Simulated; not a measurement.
# G0W0 on several functionals: Te (P3_121), part 2 of 2

Aim: G0W0 for Te (P3_121) on several starting functionals, at one mesh, band count and screening cutoff.

G0W0 on several functionals, plane waves, PAW. Known limits of the many-body steps: not at the basis limit; model gap, bands may invert with spin-orbit coupling; mesh may overstate the screening; screening runs away on this mesh; no spin-orbit coupling; coarse k mesh.

So far. Step 2 (G0W0 on PBEsol): The gap on the mesh goes from 0.14 eV to 0.41 eV, a correction of +0.26 eV. Between the two edge states, bare exchange in place of the xc potential would open the gap by 3.72 eV, and correlation takes back 3.46 eV.

In doubt: masses and optical values from hybrid runs of this build are listed as unsure (step 4), which bears on the screening that GW takes from such a start.

## Step 3: G0W0 on PBE

The same correction from a different start measures what one shot leaves open.

This step: G0W0 on PBE, plane waves, PAW; PAW set soft_1.

The input, input.yaml:

```yaml
crystal:
  lattice:
    - [4.4572, 0.0, 0.0]
    - [-2.2286, 3.8600484297, 0.0]
    - [0.0, 0.0, 5.929]
  atoms:
    - { symbol: Te, position: [0.2633, 0.0, 0.3333333333] }
    - { symbol: Te, position: [0.0, 0.2633, 0.6666666667] }
    - { symbol: Te, position: [0.7367, 0.7367, 0.0] }
kpoints:
  mp_grid: { grid: [6, 6, 4] }
hamiltonian:
  xc: pbe
  pseudopotentials: { kind: paw, paw: { folder: soft_1 } }
scf:
  occupations: { method: fixed }
gw:
  n_empty_bands: 304
  ecut_chi: 120
  qp_bands: [v2, c2]
  qp_kpoints: band_edges
  screening: { model: contour_deformation }
```

Launch:

```console
> dft run input.yaml --threads 3 --pin off --max-ram 92160MiB --backend cuda --events-out ev --progress --plain --runs-dir out --devices 1 --max-vram 13GiB
```

Numbers of over 12 decimals in the logs are rounded to 6 here.

Log:

```text
GPUs: using 1 of 1 available (devices: 1).
[...]
GPU FFT provider: cuFFT
GPU libraries: cuBLAS 13.8.2, cuFFT 12.4.0, cuSOLVER 12.3.4
Crystal: 3 atoms, lattice volume = 102.008 Å³
Basis set: ecut = 420 eV, 2017 PW (Γ)
Bands: 29, of which v1, the nominal top of the filled ones, is band 24 counted from 1 (23 counted from 0)
Symmetry: 6 space group operations
[...]
k-points: 24 of 144 (time reversal used)
[...]
GPU buffer pool allocated for 36000 grid points (all kernels)
[...]
SCF iter   1: F=—  HF=-20940.145285 eV  |F-HF|=—  |Δ(HF+E_count)|=         —  Δρ=1.60e-2  dr2=1.90e-1  ethr=3.10e-3  ⟨swp⟩=4.8  Hψ=2682  notcnv=0  defer=66
[...]
SCF iter   7: F=-20940.129062 eV  HF=-20940.129062 eV  |F-HF|=6.63e-8  |Δ(HF+E_count)|=   1.80e-6  Δρ=5.16e-6  dr2=3.12e-8  ethr=2.08e-10  ⟨swp⟩=13.7  Hψ=3722  notcnv=0
SCF 1 converged in 7 iterations: F = -20940.129062 eV  dr2 = 3.12e-8
[...]
NSCF: frozen V_eff on 24 k-points, pencils in batches of 32, up to order 116
[...]
NSCF: frozen V_eff on 24 k-points
G₀W₀ screening: q 1/24
[... further progress lines ...]
SCF converged after 7 iterations
Free energy (F): -20940.129062 eV
[...]
Internal energy: -20940.129062 eV  (E = F + TS)
E sigma→0 (E₀):  -20940.129062 eV
Fermi energy:    8.708514 eV
[...]
--- Band table (eV; the first three rows and the last of 24) ---
  k-point 0: bands = [... 20 lower, 5.9211, 7.0688, 7.0688, 7.9717, 9.7612, 9.7612, 10.3873, 13.6996, ... 1 higher]
[...]
2    23      7.6657   -15.2163     1.3174   -13.5766  0.6982     7.3164     7.3434  root ?
     2    24      7.6657   -15.2163     1.3174   -13.5766  0.6982     7.3164     7.3434  root ?
     2    25      9.2640   -10.4052    -3.1259   -13.4430  0.7152     9.1768     9.1760  root
     2    26      9.3229    -9.8483    -3.3697   -13.1509  0.7247     9.2563     9.2558  root
     3    23      7.7997   -15.3756     1.1787   -13.8840  0.7021     7.4625     7.4867  root ?
     3    24      7.9455   -15.0381     1.0516   -13.6765  0.7051     7.6120     7.6354  root ?
     3    25      9.5975   -10.7332    -3.2940   -13.9732  0.7151     9.5438     9.5435  root
     3    26      9.6980   -10.7581    -3.3669   -14.0764  0.7107     9.6499     9.6495  root
     4    23      7.7315   -15.0568     1.1513   -13.5948  0.7017     7.3969     7.4208  root ?
     4    24      7.8554   -15.4211     1.0037   -14.1245  0.7052     7.5430     7.5625  root ?
     4    25      9.4487   -10.6894    -3.0982   -13.6979  0.7165     9.3599     9.3590  root
     4    26      9.6139   -10.3890    -3.3926   -13.7293  0.7169     9.5620     9.5617  root
[...]
15    24      8.2486   -15.4020     0.7951   -14.3127  0.7124     7.9351     7.9545  root ?
[...]
16    24      7.9431   -15.3174     1.0622   -13.9406  0.7056     7.6039     7.6285  root ?
[...]
20    23      6.8355   -15.0939     1.5836   -13.2229  0.6754     6.5306     6.5481  root ?
    20    24      8.1840   -15.1865     0.8126   -14.0738  0.7117     7.8632     7.8839  root ?
[...]
23    23      8.7085   -15.3209     0.4982   -14.5395  0.7171     8.4086     8.4253  root
    23    24      8.7085   -15.3209     0.4982   -14.5395  0.7171     8.4086     8.4253  root
    23    25      8.8916   -10.9434    -3.0080   -13.9051  0.7225     8.8456     8.8453  root
    23    26     10.1695   -10.4425    -3.4808   -13.8823  0.7057    10.1287    10.1284  root
```

It took 33 s on 1 × NVIDIA H100 80GB HBM3 (shared by 6 runs) with 3 threads of AMD EPYC 7R13 (Zen 3), shared host; peak memory 1.7 GiB.

Numbers from this step:

| Quantity | Value |
| --- | --- |
| bands summed | 328 |
| RPA ε∞ on this mesh (eigenvalues) | 48.51, 333.7, 333.7 |
| plane waves in the screening matrix | 299 |
| q-points in the mesh | 144 |
| G0W0 gap on the mesh | 0.4200 eV |
| k of the valence top | 0.3333, 0.3333, -0.5 |
| k of the conduction bottom | 0.3333, 0.3333, -0.5 |
| starting gap on the mesh | 0.1831 eV |
| Z at the valence top | 0.7171 |
| Z at the conduction bottom | 0.7225 |
| least direct G0W0 gap on the computed points | 0.4200 eV |

Against the run with 6×6×4 mesh, 304 empty bands, screening to 120 eV, PAW set soft_1 files on PBEsol, the gap moves by +0.014 eV, while the start moved by +0.04 eV.

## Step 4: G0W0 on HSE06

This step: G0W0 on HSE06, plane waves, PAW; PAW set soft_1.

Changes to input.yaml since step 3:

```diff
@@ -12,3 +12,3 @@
 hamiltonian:
-  xc: pbe
+  xc: hse06
   pseudopotentials: { kind: paw, paw: { folder: soft_1 } }
```

Log:

```text
GPUs: using 1 of 1 available (devices: 1).
[...]
davidson cushion auto → on  (no smearing: the cushion is to keep the highest requested band from converging to the state above it; pin scf.eigensolver.cushion to override)
[...]
GPU FFT provider: cuFFT
GPU libraries: cuBLAS 13.8.2, cuFFT 12.4.0, cuSOLVER 12.3.4
Crystal: 3 atoms, lattice volume = 102.008 Å³
Basis set: ecut = 420 eV, 2017 PW (Γ)
[...]
3    25      9.7513   -10.3765    -3.3611   -13.6408  0.7582     9.6547     9.6543  root
     3    26      9.8595   -10.3958    -3.4159   -13.7147  0.7543     9.7628     9.7624  root
[...]
23    23      8.3771   -15.4594     0.5424   -14.8055  0.7606     8.2653     8.2656  root
    23    24      8.3771   -15.4594     0.5424   -14.8055  0.7606     8.2653     8.2656  root
    23    25      9.0093   -10.5948    -3.1277   -13.6526  0.7652     8.9395     8.9393  root
    23    26     10.3613   -10.1118    -3.4695   -13.4786  0.7510    10.2589    10.2585  root
[key lines of the parts left out:]
Free energy (F): -20953.227804 eV
Fermi energy:    8.377143 eV
```

Wall time 83 s (1 × NVIDIA H100 80GB HBM3 (shared by 6 runs) with 3 threads); peak memory 2.1 GiB.

This step gave:

```yaml
bands_summed: 328
rpa_eps_infinity_on_this_mesh_eigenvalues: 25.84, 25.84, 28.00
plane_waves_in_the_screening_matrix: 299
g0w0_gap_on_the_mesh: 0.6737 eV
k_of_the_valence_top: 0.3333, 0.3333, -0.5
k_of_the_conduction_bottom: 0.3333, 0.3333, -0.5
starting_gap_on_the_mesh: 0.6322 eV
least_direct_g0w0_gap_on_the_computed_points: 0.6737 eV
```

Against the run with 6×6×4 mesh, 304 empty bands, screening to 120 eV, PAW set soft_1 files on PBE, the gap moves by +0.25 eV, while the start moved by +0.45 eV.

## Step 5: The starts together

All on the 6×6×4 mesh with 304 empty bands and screening to 120 eV. Times are wall times on 1 × NVIDIA H100 80GB HBM3 (shared by 6 runs) with 3 threads of AMD EPYC 7R13 (Zen 3), shared host, good to a factor of about two.

```csv
start,starting gap (eV),shift (eV),G0W0 gap (eV),RPA ε∞ (harmonic mean),"Z (valence, conduction)",time
PBEsol,0.14,+0.26,0.41,133.57,"0.71, 0.72",40 s
PBE,0.18,+0.24,0.42,112.74,"0.72, 0.72",33 s
HSE06,0.63,+0.04,0.67,26.52,"0.76, 0.77",83 s
```

How the two edges are built up, in eV (the quasiparticle level is the starting level plus Σx plus Σc less Vxc):

```csv
run,edge,start,Σx,Σc,Vxc,Z,QP
PBEsol,valence top,8.57,-15.29,0.43,-14.65,0.71,8.37
PBEsol,conduction bottom,8.71,-10.96,-3.03,-14.05,0.72,8.77
PBE,valence top,8.71,-15.32,0.50,-14.54,0.72,8.43
PBE,conduction bottom,8.89,-10.94,-3.01,-13.91,0.72,8.85
HSE06,valence top,8.38,-15.46,0.54,-14.81,0.76,8.27
HSE06,conduction bottom,9.01,-10.59,-3.13,-13.65,0.77,8.94
```

For a hybrid start, Vxc holds its share of exact exchange.

## Step 6: Results

| Property | Result |
| --- | --- |
| G0W0@PBEsol | 0.41 eV (start 0.14 eV) |
| G0W0@PBE | 0.42 eV (start 0.18 eV) |
| G0W0@HSE06 | 0.67 eV (start 0.63 eV) |
| known limits | not at the basis limit; model gap, bands may invert with spin-orbit coupling; mesh may overstate the screening; screening runs away on this mesh; no spin-orbit coupling; coarse k mesh |

In words: The starting gaps span 0.49 eV and the G0W0 gaps 0.27 eV. Between PBEsol and HSE06, 0.27 eV of the 0.49 eV survives, 55 %. The smallest correction, +0.04 eV, is on HSE06, the start nearest to reproducing itself. Bands and cutoff are finite, so the gap is not at the basis limit. The miss can reach some tenths of an eV and take either sign; the mesh is an error of its own. The 6×6×4 mesh is coarse for this cell (its supercell is 24 Å along the shortest edge). The RPA ε∞ on it, from the PBEsol start, is 51.09 and 693.04; such meshes misread the long-range screening, most where the gap is narrow. With atoms this heavy and so narrow a gap, spin-orbit coupling can invert the bands. These scalar-relativistic gaps are then model values, not to be set against experiment, and a spin-orbit change taken from DFT can't simply be added. For the HSE06 start: The RPA ε∞ on this mesh reaches over 25; with a narrow direct gap a coarse mesh can overstate it, and the correction is then too small. For the PBEsol and PBE start: On this mesh the RPA ε∞ passes 90, more than nearly any semiconductor shows; a coarse mesh does this where one point with a narrow direct gap carries much weight. The screening is then too strong, and the G0W0 gap should not be taken as the material's.

[Paths, hosts, dates, memory and timing lines, banners, echoed tables and standing remarks are left out of the program output.]

[Logs are printed without paths, hosts, clocks, repeated set-up lines and the standing remarks that a program may print on its own settings, such as how far it seeks lower states.]

[Runs of the session that timed out or met a known fault of the program may be left out.]

[Cells called generated may have been cut or substituted from an entry of the Crystallography Open Database or the Materials Project.]

[Hosts, paths, dates, database ids (printed as entryN), source tags and the programs' standing remarks are cut or masked in the printed files.]
